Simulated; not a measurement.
# How fast states decay through YCuTe2, part 2 of 3

Aim: the decay constants that govern tunnelling through YCuTe2.

PBE DFT, plane waves, PAW files (the session's first sound run).

So far, decay constant at the filling level, zone centre (Å⁻¹): step 3 (decaying states in the gap) 0.0838.

## Step 4: Decay over the two-dimensional zone

Level of this step: PBE DFT, plane waves, PAW files; complex bands by layer matching along the plane's normal.

The listed points could miss the slowest state, so one energy near mid-gap is solved on a mesh of 12×12.

Contents of input.yaml:

```yaml
crystal:
  lattice:
    - [4.3582038141, 0.0, 0.0]
    - [2.1791019071, 3.7743152179, 0.0]
    - [0.0, 0.0, 6.9005690017]
  atoms:
    - { symbol: "Y", position: [0.0, 0.0, 0.990561] }
    - { symbol: Cu, position: [0.3333333333, 0.3333333333, 0.365326] }
    - { symbol: Te, position: [0.3333333333, 0.3333333333, 0.745139] }
    - { symbol: Te, position: [0.6666666667, 0.6666666667, 0.264974] }
kpoints:
  mp_grid: { grid: [6, 6, 4] }
scf:
  occupations: { method: fixed }
hamiltonian:
  xc: pbe
output:
  eigenvalues: true
  transmission: { leads: [[0, 0]], kmesh: [12, 12], e_range: [0.29, 0.3], de: 0.05 }
```

Command:

```sh
dft run input.yaml --threads 2 --pin off --max-ram 4096MiB --backend cpu --events-out ev --progress --plain --runs-dir out
```

Numbers of over 12 decimals in the logs are rounded to 6 here.

The log of the run:

```text
[...]
Crystal: 4 atoms, lattice volume = 113.509 Å³
Basis set: ecut = 420 eV, 2249 PW (Γ)
Bands: 38, of which v1, the nominal top of the filled ones, is band 31 counted from 1 (30 counted from 0)
Symmetry: 6 space group operations
[...]
k-points: 24 of 144 (time reversal used)
[...]
SCF iter   1: F=—  HF=-24437.340106 eV  |F-HF|=—  |Δ(HF+E_count)|=         —  Δρ=9.45e-4  dr2=8.11e-4  ethr=1.77e-3  ⟨swp⟩=5.0  Hψ=3066  notcnv=0  defer=106
[...]
SCF iter   7: F=-24437.340867 eV  HF=-24437.340867 eV  |F-HF|=2.50e-9  |Δ(HF+E_count)|=   2.13e-7  Δρ=9.20e-6  dr2=8.57e-8  ethr=1.61e-10  ⟨swp⟩=9.7  Hψ=3183  notcnv=0
SCF 1 converged in 7 iterations: F = -24437.340867 eV  dr2 = 8.57e-8
[...]
transmission: 30 of 190 steps passed
transmission: 60 of 190 steps passed
[...]
transmission: 190 of 190 steps passed
SCF converged after 7 iterations
Free energy (F): -24437.340867 eV
[...]
Internal energy: -24437.340867 eV  (E = F + TS)
E sigma→0 (E₀):  -24437.340867 eV
Fermi energy:    9.524221 eV
[...]
--- Band table (eV; the first three rows and the last of 24) ---
  k-point 0: bands = [... 27 lower, 7.8039, 9.5035, 9.5035, 9.5242, 10.7807, 11.0246, 11.0246, 11.0342, ... 3 higher]
  k-point 1: bands = [... 27 lower, 7.9220, 8.6381, 9.2487, 9.2487, 10.7343, 10.9964, 10.9964, 11.8185, ... 3 higher]
  k-point 2: bands = [... 27 lower, 8.0822, 8.0822, 8.9741, 8.9741, 10.7113, 10.9688, 10.9688, 12.3394, ... 3 higher]
  k-point 23: bands = [... 27 lower, 7.1946, 7.5051, 7.9043, 8.0643, 11.0945, 11.6122, 11.8309, 13.0450, ... 3 higher]
--- Transmission ---
  basis      : 151 plane waves across, 10 finite elements along
  points     : 19, standing for a mesh of 12 x 12
  energies   : 1 from 0.290000 to 0.290000 eV about the Fermi level; the leads are filled to 0.287565 eV, and channels, transmission and decay are at 0.290000 eV
  crystal 0  : Te2Cu1Y1, at the sites [0, 0], period 6.9006 Å: whole cells are its period
[...]
channels       : 0.000000e0 a spin
    conductance    : none, crystal 0 has no channel at the energies, or these end too early or step too widely for 300 K: set another output.transmission.e_range or a lower de, or, where they end at an eighth of basis.ecutwfc, a higher one
    slowest decay  : 0.0875 /Å at (0.0000, 0.0000)
```

Elapsed: 37 s, on 2 threads of Arm Neoverse N1, shared host; peak memory 0.53 GiB.

Numbers from this step:

```
least decay constant on the mesh : 0.0875 Å⁻¹
```

Slowest decay constant (1/Å; 0 where a channel is open) over k1 and k2. At 0.2900 eV from the Fermi level.

Values, 12 rows by 12 columns:
```
0.173 0.212 0.245 0.245 0.212 0.173 0.157 0.190 0.274 0.274 0.190 0.157
0.225 0.245 0.253 0.245 0.225 0.190 0.171 0.220 0.297 0.220 0.171 0.190
0.260 0.245 0.245 0.260 0.274 0.220 0.180 0.234 0.234 0.180 0.220 0.274
0.225 0.212 0.225 0.274 0.297 0.234 0.160 0.164 0.160 0.234 0.297 0.274
0.173 0.173 0.190 0.220 0.234 0.164 0.116 0.116 0.164 0.234 0.220 0.190
0.152 0.157 0.171 0.180 0.160 0.116 0.087 0.116 0.160 0.180 0.171 0.157
0.173 0.190 0.220 0.234 0.164 0.116 0.116 0.164 0.234 0.220 0.190 0.173
0.225 0.274 0.297 0.234 0.160 0.164 0.160 0.234 0.297 0.274 0.225 0.212
0.260 0.274 0.220 0.180 0.234 0.234 0.180 0.220 0.274 0.260 0.245 0.245
0.225 0.190 0.171 0.220 0.297 0.220 0.171 0.190 0.225 0.245 0.253 0.245
0.173 0.157 0.190 0.274 0.274 0.190 0.157 0.173 0.212 0.245 0.245 0.212
0.152 0.173 0.225 0.260 0.225 0.173 0.152 0.173 0.225 0.260 0.225 0.173
```
Columns: k1 (b1) from -0.5 to 0.417; rows upwards: k2 (b2) from -0.5 to 0.417.

The least value on the mesh is 0.0875 Å⁻¹ at +0.29 eV. At that energy the listed points give about 0.0873 Å⁻¹ by interpolation, so the mesh holds no clearly slower state.

## Step 5: Band edges at another level, cutoff 1251.72 eV

This step: PBE DFT, plane waves, norm-conserving files.

The edges again with norm-conserving files, at the same atoms. Against that run the cutoff is 1252 eV against 420.

Contents of input.yaml:

```yaml
crystal:
  lattice:
    - [4.3582038141, 0.0, 0.0]
    - [-2.1791019071, 3.7743152179, 0.0]
    - [0.0, 0.0, 6.9005690017]
  atoms:
    - { symbol: "Y", position: [0.0, 0.0, 0.990561] }
    - { symbol: Cu, position: [0.3333333333, 0.6666666667, 0.365326] }
    - { symbol: Te, position: [0.3333333333, 0.6666666667, 0.745139] }
    - { symbol: Te, position: [0.6666666667, 0.3333333333, 0.264974] }
kpoints:
  mp_grid: { grid: [6, 6, 4] }
  band_path: { path: [VBM, CBM], npoints: 30 }
scf:
  occupations: { method: fixed }
hamiltonian:
  xc: pbe
  pseudopotentials: { kind: nc }
output:
  eigenvalues: true
```

The log of the run:

```text
[...]
Crystal: 4 atoms, lattice volume = 113.509 Å³
Basis set: ecut = 1251.723767 eV, 11463 PW (Γ)
Bands: 38, of which v1, the nominal top of the filled ones, is band 31 counted from 1 (30 counted from 0)
Symmetry: 6 space group operations
[...]
k-points: 24 of 144 (time reversal used)
[...]
SCF iter   1: F=—  HF=-12207.401646 eV  |F-HF|=—  |Δ(HF+E_count)|=         —  Δρ=1.65e-1  dr2=5.51e1  ethr=3.10e-3  ⟨swp⟩=7.4  Hψ=4086  notcnv=0  defer=108
[...]
SCF iter  11: F=-12204.132341 eV  HF=-12204.132341 eV  |F-HF|=4.75e-8  |Δ(HF+E_count)|=   1.72e-8  Δρ=6.22e-6  dr2=7.03e-8  ethr=1.61e-10  ⟨swp⟩=24.1  Hψ=7336  notcnv=0
SCF 1 converged in 11 iterations: F = -12204.132341 eV  dr2 = 7.03e-8
NSCF: frozen V_eff on 34 k-points
[...]
SCF converged after 11 iterations
Free energy (F): -12204.132341 eV
[...]
Internal energy: -12204.132341 eV  (E = F + TS)
E sigma→0 (E₀):  -12204.132341 eV
Fermi energy:    9.687651 eV
[...]
--- Band table (eV; the first three rows and the last of 24) ---
  k-point 0: bands = [... 27 lower, 7.9672, 9.6678, 9.6678, 9.6877, 10.9474, 11.1885, 11.1885, 11.1980, ... 3 higher]
  k-point 1: bands = [... 27 lower, 8.0857, 8.7993, 9.4130, 9.4130, 10.8996, 11.1602, 11.1602, 11.9846, ... 3 higher]
  k-point 2: bands = [... 27 lower, 8.2464, 8.2464, 9.1381, 9.1381, 10.8764, 11.1324, 11.1324, 12.5059, ... 3 higher]
  k-point 23: bands = [... 27 lower, 7.3583, 7.6682, 8.0667, 8.2253, 11.2587, 11.7759, 11.9946, 13.2123, ... 3 higher]
```

Elapsed: 4.3 min, on 2 threads; peak memory 0.7 GiB; 7.7 min of CPU time.

Numbers from this step:

```yaml
free_energy: -12204.1323 eV
fermi_energy: 9.688 eV
gap_on_the_k_mesh: 0.5749 eV
gap_on_path: 0.5749 eV, by band count; negative where bands overlap
direct_gap_on_path: 1.260 eV
```

The electronic bands at the labelled points (eV, zero at the Fermi level (highest filled level under fixed occupations); v1 is the highest filled band, c1 the lowest empty one):

```
  point     v4     v3     v2     v1    c1    c2    c3    c4
    VBM  -1.72  -0.02  -0.02   0.00  1.26  1.50  1.50  1.51
halfway  -1.85  -1.49  -1.33  -1.14  0.98  1.93  2.32  3.22
    CBM  -2.21  -2.20  -1.02  -0.81  0.57  2.25  2.76  2.90
```

The searched edges give 0.575 eV, as on the mesh.

## Step 6: Complex bands at another level, cutoff 1251.72 eV

This step: PBE DFT, plane waves, norm-conserving files; complex bands by layer matching along the plane's normal.

The complex bands at that level, over its own gap, at (0, 0) and (-0.5, -0.5).

Contents of input.yaml:

```yaml
crystal:
  lattice:
    - [4.3582038141, 0.0, 0.0]
    - [2.1791019071, 3.7743152179, 0.0]
    - [0.0, 0.0, 6.9005690017]
  atoms:
    - { symbol: "Y", position: [0.0, 0.0, 0.990561] }
    - { symbol: Cu, position: [0.3333333333, 0.3333333333, 0.365326] }
    - { symbol: Te, position: [0.3333333333, 0.3333333333, 0.745139] }
    - { symbol: Te, position: [0.6666666667, 0.6666666667, 0.264974] }
kpoints:
  mp_grid: { grid: [6, 6, 4] }
scf:
  occupations: { method: fixed }
hamiltonian:
  xc: pbe
  pseudopotentials: { kind: nc }
output:
  eigenvalues: true
  transmission:
    leads: [[0, 0]]
    kpoints: [[0.0, 0.0], [-0.5, -0.5]]
    e_range: [-1.0, 1.57]
    de: 0.06
```

The log of the run:

```text
[...]
Crystal: 4 atoms, lattice volume = 113.509 Å³
Basis set: ecut = 1251.723767 eV, 11463 PW (Γ)
Bands: 38, of which v1, the nominal top of the filled ones, is band 31 counted from 1 (30 counted from 0)
Symmetry: 6 space group operations
[...]
k-points: 24 of 144 (time reversal used)
[...]
SCF iter   1: F=—  HF=-12207.399601 eV  |F-HF|=—  |Δ(HF+E_count)|=         —  Δρ=1.65e-1  dr2=5.51e1  ethr=3.10e-3  ⟨swp⟩=7.4  Hψ=4106  notcnv=0  defer=112
[...]
SCF iter  12: F=-12204.132341 eV  HF=-12204.132341 eV  |F-HF|=2.04e-9  |Δ(HF+E_count)|=   1.04e-8  Δρ=1.97e-6  dr2=4.46e-9  ethr=1.61e-10  ⟨swp⟩=3.8  Hψ=2043  notcnv=0
SCF 1 converged in 12 iterations: F = -12204.132341 eV  dr2 = 4.46e-9
transmission: 15 of 30 steps passed
transmission: 30 of 30 steps passed
SCF converged after 12 iterations
Free energy (F): -12204.132341 eV
[...]
Internal energy: -12204.132341 eV  (E = F + TS)
E sigma→0 (E₀):  -12204.132341 eV
Fermi energy:    9.687595 eV
[...]
--- Band table (eV; the first three rows and the last of 24) ---
  k-point 0: bands = [... 27 lower, 7.9672, 9.6677, 9.6677, 9.6876, 10.9473, 11.1885, 11.1885, 11.1980, ... 3 higher]
  k-point 1: bands = [... 27 lower, 8.0857, 8.7992, 9.4129, 9.4129, 10.8996, 11.1602, 11.1602, 11.9846, ... 3 higher]
  k-point 2: bands = [... 27 lower, 8.2464, 8.2464, 9.1380, 9.1380, 10.8763, 11.1325, 11.1325, 12.5059, ... 3 higher]
  k-point 23: bands = [... 27 lower, 7.3581, 7.6680, 8.0666, 8.2252, 11.2587, 11.7759, 11.9946, 13.2123, ... 3 higher]
--- Transmission ---
  basis      : 433 plane waves across, 15 finite elements along
  points     : 2, as listed
[...]
crystal 0  : Te2Y1Cu1, at the sites [0, 0], period 6.9006 Å: whole cells are its period
[...]
channels       : 0.000000e0 a spin
[...]
slowest decay  : 0.0838 /Å at (0.0000, 0.0000)
```

Elapsed: 7.9 min, on 2 threads; peak memory 2.3 GiB; 14 min of CPU time.

This step gave:

| Item | Value |
| --- | --- |
| gap on the k-mesh | 0.5750 eV |
| level to which the leads are filled | 0.2875 eV from the Fermi level |
| decay constant at the filling level, zone centre | 0.08377 Å⁻¹ |

K parallel (0, 0); values up to 1.5 1/Å, a degenerate pair printed once or twice; energies at which all values exceed this have no row. Table of Im kz of the slowest decaying states by energy, zero at the highest filled level on the SCF mesh:

```
energy (eV)  decay 1 (Å⁻¹)  decay 2 (Å⁻¹)  decay 3 (Å⁻¹)  decay 4 (Å⁻¹)
      -1.00          0.184          0.836          0.868           1.18
      -0.82          0.164          0.834          0.853              -
      -0.64          0.106          0.830          0.839           1.12
      -0.46          0.825          0.826           1.02              -
      -0.28          0.814          0.818          0.947              -
      -0.10          0.803          0.808          0.889              -
       0.02         0.0254         0.0794          0.797          0.801
       0.08         0.0497          0.123          0.795          0.796
       0.26         0.0838          0.193          0.780          0.789
       0.44          0.101          0.233          0.740          0.756
       0.62          0.110          0.259          0.688          0.718
       0.80          0.113          0.276          0.632          0.648
       0.98          0.111          0.286          0.517          0.566
       1.16          0.109          0.225          0.291          0.480
       1.34         0.0612          0.291          0.312          0.335
       1.52          0.160          0.280          0.377          0.843
```

K parallel (0, 0). The Re kz of states that move upwards by energy, zero at the highest filled level on the SCF mesh:

```
energy (eV)  channel 1 (Å⁻¹)  channel 2 (Å⁻¹)  channel 3 (Å⁻¹)
      -1.00           -0.251                -                -
      -0.94           -0.238                -                -
      -0.82           -0.214                -                -
      -0.76           -0.202                -                -
      -0.64           -0.178                -                -
      -0.58           -0.166                -                -
      -0.46           -0.339           -0.339           -0.143
      -0.40           -0.300           -0.300           -0.131
      -0.28           -0.231           -0.231           -0.105
      -0.22           -0.196           -0.196          -0.0914
      -0.16           -0.160           -0.160          -0.0765
      -0.04          -0.0577          -0.0577          -0.0367
       0.02                -                -                -
       0.14                -                -                -
       0.20                -                -                -
       0.32                -                -                -
       0.38                -                -                -
       0.50                -                -                -
       0.56                -                -                -
       0.68                -                -                -
       0.74                -                -                -
       0.80                -                -                -
       0.92                -                -                -
       0.98                -                -                -
       1.10                -                -                -
       1.16                -                -                -
       1.28                -                -                -
       1.34                -                -                -
       1.46           -0.295           -0.295                -
       1.52           0.0174                -                -
```

K parallel (-0.5, -0.5); values up to 1.5 1/Å, a degenerate pair printed once or twice; energies at which all values exceed this have no row. The Im kz of the slowest decaying states by energy, zero at the highest filled level on the SCF mesh:

```
energy (eV)  decay 1 (Å⁻¹)  decay 2 (Å⁻¹)  decay 3 (Å⁻¹)  decay 4 (Å⁻¹)
      -1.00         0.0658          0.419          0.973           1.07
      -0.88          0.173          0.422          0.851           1.09
      -0.76         0.0542          0.228          0.424          0.785
      -0.64         0.0947          0.267          0.424          0.736
      -0.52          0.119          0.296          0.423          0.695
      -0.40          0.135          0.320          0.420          0.658
      -0.22          0.152          0.347          0.414          0.606
      -0.10          0.158          0.361          0.408          0.574
       0.02          0.162          0.372          0.401          0.541
       0.14          0.161          0.381          0.392          0.506
       0.26          0.155          0.381          0.388          0.470
       0.38          0.141          0.369          0.394          0.428
       0.50          0.104          0.355          0.377          0.398
       0.62          0.300          0.338          0.400           1.04
       0.74          0.172          0.319          0.402           1.03
       0.92          0.271          0.290          0.401           1.01
       1.04          0.272          0.296          0.399           1.00
       1.16          0.257          0.310          0.396          0.989
       1.28          0.244          0.318          0.392          0.976
       1.40          0.231          0.322          0.387          0.961
       1.52          0.219          0.322          0.381          0.945
```

At the listed wavevectors the last open channel is at -0.04 eV and the next at +0.62 eV on the grid. At +0.26 eV, the grid energy nearest the filling level (the middle of the gap on the SCF mesh), the slowest state at the listed wavevectors decays with κ = 0.0838 Å⁻¹, its amplitude falling by e over 12 Å; the first such run, plane (001), gave 0.0838 Å⁻¹ over as many of its listed wavevectors.

(Continued in part 3 of 3.)

[Logs are printed without paths, hosts, clocks, repeated set-up lines and the standing remarks that a program may print on its own settings, such as how far it seeks lower states.]

[Hosts, paths, dates, database ids (printed as entryN), source tags and the programs' standing remarks are cut or masked in the printed files.]
